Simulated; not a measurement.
# Phonon-limited resistivity of NiGe: Bloch–Grüneisen slope, transport Debye temperature and extrapolation to 800 K

Orthorhombic NiGe is a contact metal for germanium devices. Its resistance depends on temperature, and a designer would like to carry a few known values to other temperatures. Here five computed resistivities, averaged over the crystal axes, are fitted with the high-temperature Bloch–Grüneisen law. The fit gives a slope, a transport Debye temperature, the temperature coefficient at 293 K and a prediction for 800 K, which is set beside that of a straight line. The first attempt at the Debye temperature contains an error, which is found and corrected further on.

## From phonon scattering to a straight line

The starting point is the lowest-order variational solution of the Boltzmann equation:

ρ = C T ∫ (dω/ω) α²F_tr(ω) [(x/2)/sinh(x/2)]², x = ħω/k_BT

The transport spectrum α²F_tr weights each phonon frequency by its power to degrade the current. C holds the electronic factors, taken as constant within about k_BT of the Fermi level. The phonons are harmonic and the volume is fixed.

With y = x/2, the series of the hyperbolic sine gives

(sinh y / y)² = (1 + y²/6 + y⁴/120 + …)² = 1 + y²/3 + 2y⁴/45 + …

(y/sinh y)² = 1 − y²/3 + y⁴/15 − … = 1 − x²/12 + x⁴/240 − …

At high temperature the x⁴ term is dropped. Let

A = C ∫ (dω/ω) α²F_tr(ω)

and let μ₂ be the mean of (ħω/k_B)² under the weight α²F_tr/ω. Then

ρ = AT [1 − μ₂/(12T²)]

Division by T makes this linear. With T in K and ρ in µΩ cm,

Y = 10³ρ/T, X = 10⁶/T²

Y = a + bX, a = 10³A, b = −10³Aμ₂/(12×10⁶)

## The fit

The resistivities were computed with an electronic-structure code (DFT with the PBE functional, scalar-relativistic, plane waves, PAW). Starting structures of one or more of the runs came from the Crystallography Open Database.

| quantity | symbol | value | unit | origin |
| --- | --- | --- | --- | --- |
| withheld temperature | T^* | 800 | K | setting of the series |
| resistivity at 400 K (from the table) | ρ_1 | 16.670 | µΩ cm | computed [1] |
| resistivity at 500 K (from the table) | ρ_2 | 21.070 | µΩ cm | computed [1] |

[1] Computed: unnamed code, DFT PBE, scalar-relativistic, plane waves, PAW; PAW set soft_1.

Fitted rows; u = X less its mean, w = Y less its mean; the sums of the last two columns are S_xx and S_xy (computed: unnamed code, DFT PBE, scalar-relativistic, plane waves, PAW; PAW set soft_1):

| T (K) | ρ (µΩ cm) | X | Y | u | w | u² | u·w |
| --- | --- | --- | --- | --- | --- | --- | --- |
| 150 | 5.307 | 44.444 | 35.380 | 26.2830 | −4.3120 | 690.8 | −113.33 |
| 200 | 7.691 | 25.000 | 38.455 | 6.8390 | −1.2370 | 46.8 | −8.46 |
| 300 | 12.243 | 11.111 | 40.810 | −7.0500 | 1.1180 | 49.7 | −7.88 |
| 400 | 16.670 | 6.250 | 41.675 | −11.9110 | 1.9830 | 141.9 | −23.62 |
| 500 | 21.070 | 4.000 | 42.140 | −14.1610 | 2.4480 | 200.5 | −34.67 |
| sum |  | 90.805 | 198.460 |  |  | 1129.7 | −187.96 |
| mean |  | 18.1610 | 39.6920 |  |  |  |  |

The slope is the ratio of the two sums:

b = S_xy/S_xx = (−187.96)/1129.7 = −0.166

The line passes through the means, so

a = Ȳ − bX̄ = 39.6920 − (−0.166) × 18.1610 = 42.7067

Thus A = 0.0427067 µΩ cm/K.

Residuals of the line, Y less (intercept + slope × X) (arithmetic):

| X | Y | line | residual |
| --- | --- | --- | --- |
| 44.444 | 35.380 | 35.3290 | 0.0510 |
| 25.000 | 38.455 | 38.5567 | −0.1017 |
| 11.111 | 40.810 | 40.8623 | −0.0523 |
| 6.250 | 41.675 | 41.6692 | 0.0058 |
| 4.000 | 42.140 | 42.0427 | 0.0973 |

The scatter is the root of the sum of squared residuals divided by n − 2 = 3:

s = 0.092, in the units of Y (10⁻³ µΩ cm/K)

## A first Debye temperature

The correction in the bracket carries the factor 12. Reading the characteristic temperature from it gives

θ_R = √(−12×10⁶ b/a) = √(12×10⁶ × 0.166/42.7067) = 216 K

This value should reproduce the rows from which it came. To test that, it is put back into the Bloch–Grüneisen spectrum, α²F_tr ∝ ω⁴ up to a cutoff at θ_R. The weight α²F_tr/ω is then proportional to ω³, and with t = ħω/k_B

μ₂ = ∫₀^θ_R t⁵ dt / ∫₀^θ_R t³ dt = (θ_R⁶/6)/(θ_R⁴/4) = (2/3)θ_R²

ρ = AT [1 − θ_R²/(18T²)]

At 150 K, a cutoff of 216 K makes the correction about 0.12 and Y about 38. The table has 35.380, and the fitted line itself gives 35.3290. The rebuilt curve lies well above the coldest row, so the fault is in the conversion to θ_R.

## The correction

The factor 12 belongs to a single frequency, or to the mean square μ₂ of a spectrum. The 216 K is therefore the root-mean-square frequency of the transport spectrum, in kelvin. The cutoff lies higher, because the whole spectrum lies below it. With the factor 18, which by construction returns the fitted line when θ_R is put back into the law,

θ_R = √(−18×10⁶ b/a) = √(18×10⁶ × 0.166/42.7067) = 265 K

## Values at 293 K and 800 K

These follow from a and b directly, so the error did not touch them.

ρ₂₉₃ = 293 × (42.7067 − 0.166 × 10⁶/293²)/10³ = 11.95 µΩ cm

For the temperature coefficient the law is written as ρ = AT + B/T, with B = 10³b, so that dρ/dT = A − B/T²:

α₂₉₃ = (1/ρ)dρ/dT = [(42.7067 + 0.166 × 10⁶/293²)/10³]/11.95 = 3.74×10⁻³ /K

This is about a tenth above 1/T, as it should be when the phonons are not yet fully classical.

At the withheld temperature,

X∗ = 10⁶/800² = 1.562

ρ∗ = 800 × (42.7067 − 0.166 × 1.562)/10³ = 33.96 µΩ cm

The straight line through the rows at 400 and 500 K gives

ρ∗_lin = 21.070 + (4.400/100) × (800 − 500) = 34.27 µΩ cm

The standard error of the series prediction, in the units of Y, is

σ_pred = s √[1 + 1/n + (X∗ − X̄)²/S_xx] = 0.092 × √(1 + 1/5 + 0.2439) = 0.11

| step | symbol | value | unit |
| --- | --- | --- | --- |
| slope | b | −0.166 | – |
| intercept, 10³A | a | 42.7067 | – |
| scatter about the line | s | 0.092 | – |
| transport Debye temperature | θ_R | 265 | K |
| resistivity at 293 K | ρ_293 | 11.95 | µΩ cm |
| temperature coefficient at 293 K | α_293 | 3.74 | 10⁻³/K |
| X at the withheld temperature | X^* | 1.562 | – |
| predicted resistivity, series | ρ^* | 33.96 | µΩ cm |
| predicted resistivity, straight line through the two nearest fitted rows | ρ^*_lin | 34.27 | µΩ cm |
| standard error of Y at the withheld row | σ_pred | 0.11 | – |

| quantity | by hand | reference | unit | hand value less reference |
| --- | --- | --- | --- | --- |
| ρ at 800 K, series | 33.96 | 34.38 (a) | µΩ cm | −0.42 (−1.2 %) |
| the same, straight line | 34.27 | 34.38 (a) | µΩ cm | −0.11 (−0.3 %) |
| θ_R, against the Debye temperature of the second moment of the phonon spectrum | 265 | 344 (b) | K | −79.0 (−23 %) |

(a) Full calculation of the withheld temperature, by the program, DFT PBE, scalar-relativistic, plane waves, PAW; PAW set soft_1.

(b) Full calculation, as in [1].

## What the misses say about NiGe

The references are fuller calculations at the same level, so the comparison tests the law and not the computed resistivity against nature. The series falls short at 800 K by 0.42 µΩ cm, or about 0.5 in the units of Y. That is nearly five times σ_pred, which assumes random residuals. These are not random: both ends lie above the line and the middle rows mostly below.

The dropped x⁴ term has the right sign for this pattern. For the ω⁴ spectrum the mean of t⁴ is θ_R⁴/2, so the term adds θ_R⁴/(480T⁴) to the bracket, about 2 % at 150 K. It cannot explain most of the miss at 800 K, as further computed rows show.

Further members of the series, neither fitted nor withheld (outside the range of the series, or beyond five rows) (computed: unnamed code, DFT PBE, scalar-relativistic, plane waves, PAW; PAW set soft_1):

| T (K) | ρ (µΩ cm) |
| --- | --- |
| 20 | 0.015 |
| 50 | 0.551 |
| 80 | 1.822 |
| 100 | 2.814 |
| 273 | 11.031 |
| 600 | 25.477 |

From 600 to 800 K, Y = 10³ρ/T rises by about 0.5. The fitted law allows a rise of about 0.2, and the x⁴ term contributes less than 0.01 to Y at 600 K. The value at 800 K, about 43, even exceeds the fitted intercept, which the law can only approach from below. The law makes dρ/dT fall towards A, whereas the computed resistivity steepens above 500 K. The straight line does better because it holds the slope at 0.04400 µΩ cm/K, whereas the law lets the slope fall. The computed slope rises slightly instead, so the straight line also ends a little low.

Thermal expansion is not the cause, since the reference also has a fixed volume. A likely cause, argued but not shown, is an electronic structure that varies within k_BT of the Fermi level, roughly 0.07 eV at 800 K. Averaging a smooth energy-dependent conductivity over this symmetric thermal window cancels the linear variation and leaves a correction that grows as T². The scattering mesh matters less: in the full calculation the next coarser mesh changes the ratio of the resistivities at 800 and 300 K by only about 0.4 %.

The transport Debye temperature lies 79 K below the value from the second moment of the phonon spectrum. Part of this comes from the fit. The dropped term adds cX² to Y, with c about 0.0004, and flattens a chord between the end rows by c(X₁ + X₂), about 0.02. Restoring this would raise θ_R by nearly 20 K. The rest is mainly a matter of weighting: low-frequency modes have larger thermal amplitudes and scatter electrons more strongly. In the full calculation the root-mean-square frequency weighted by the electron–phonon coupling lies about 15 % below that of the plain phonon spectrum. With eight atoms in the cell, most branches are optical, and the ω⁴ spectrum is only a convenient stand-in. The 265 K therefore describes resistivity and should not be used for heat capacity.

For this computed NiGe, the straight line is the better guide to 800 K. In a real contact, defects add a residual resistivity that lowers the temperature coefficient, while thermal expansion softens the phonons and bends the curve further upwards.

Measured cost of this study's runs, whether or not they are used above (PBE, NiGe, 8 atoms, cutoff 420 eV), all on 1 × NVIDIA GB200 (shared by up to 2 runs) with 16 threads of Arm Neoverse V2, shared host:

| run | k-mesh | q-mesh | dense mesh | wall time |
| --- | --- | --- | --- | --- |
| cell relaxation | 6×8×4 | – | – | 6 s |
| cell relaxation | 6×8×5 | – | – | 7.5 s |
| DFPT phonons and electron-phonon coupling | 6×12×6 | 3×4×2 | 12×16×12 | 5.8 min |
